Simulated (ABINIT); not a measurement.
SnSe2 (P-3m1), treated twice.

It takes space group P-3m1 (No. 164, trigonal). Conventional cell: a = 3.811 Å, b = 3.811 Å, c = 6.136 Å, α = 90.00°, β = 90.00°, γ = 120.00°. Sn has 6 Se at 2.68 Å nearest. Nearest to Se lie 3 Sn at 2.68 Å. Farther neighbours and most contacts between anions are not listed.

```xyz
3
Lattice="3.8110 0.0000 0.0000 -1.9055 3.3004 0.0000 0.0000 0.0000 6.1360" Properties=species:S:1:pos:R:3 pbc="T T T"
Sn    0.0000    0.0000    0.0000
Se    0.0000    2.2003    1.5279
Se    1.9055    1.1001    4.6081
```

The cell and positions come from the Crystallography Open Database and are kept as given unless a step says otherwise.

The first (ABINIT, G0W0 on PBE, norm-conserving files, 3×3×2 mesh, 124 bands, screening to 108.8 eV, Godby-Needs plasmon pole) moved the gap on the mesh from 1.10 eV to 1.67 eV.

**Question.** What gap does the second give (ABINIT, QSGW on PBE, norm-conserving files, 3×3×2 mesh, 124 bands, screening to 108.8 eV, Godby-Needs plasmon pole, carried to self-consistency)?

1.82 eV, that is +0.15 eV from the first. Updating levels and orbitals weakens the screening, and without vertex terms the gap overshoots.

A denser mesh or path gives a starting gap of 0.75 eV: the GW mesh misses a band edge, so its gaps are not the fundamental one.

The 3×3×2 mesh is coarse for this cell, which bears on the long-range parts of exchange and screening.

Wall times in the study that this comes from, which may hold more runs than are used here (ABINIT, PBE, SnSe2, 3 atoms, cutoff 48 Ha), all on 4 MPI ranks of Arm Neoverse V1, shared host:

| run | k-mesh | bands | screening cutoff | frequencies | runs | wall time |
| --- | --- | --- | --- | --- | --- | --- |
| SCF | 6×6×4 | – | – | – | 1 | 88 s |
| states at fixed density | 3×3×2 | 136 | – | – | 1 | 70 s |
| screening | 3×3×2 | 124 | 4 Ha | plasmon pole | 1 | 45 s |
| G0W0 self-energy | 3×3×2 | 124 | 4 Ha | plasmon pole | 1 | 6.2 s |
| QSGW self-energy, one cycle | 3×3×2 | 124 | 4 Ha | plasmon pole | 6 | 1.9 min each |
| screening, one cycle | 3×3×2 | 124 | 4 Ha | plasmon pole | 10 | 24 to 26 s each |

Each time is that of one step. Some steps read the files of earlier runs, which need not all be listed here.

[Paths, hosts, dates, memory and timing lines, banners, echoed tables and standing remarks are left out of the program output.]

[Logs are printed without paths, hosts, clocks, repeated set-up lines and the standing remarks that a program may print on its own settings, such as how far it seeks lower states.]

[Runs of the session that timed out or met a known fault of the program may be left out.]

[Hosts, paths, dates, database ids (printed as entryN), source tags and the programs' standing remarks are cut or masked in the printed files.]

[G0W0 gaps are taken among the corrected bands and points alone; a level outside them can change the order at an edge.]

[Where the unnamed code stands beside ABINIT at settings called matched, ABINIT's density can come from a denser mesh and the files from another edition; pairs whose starting gaps differed by over 0.03 eV were left out, so agreement reads better than it is.]
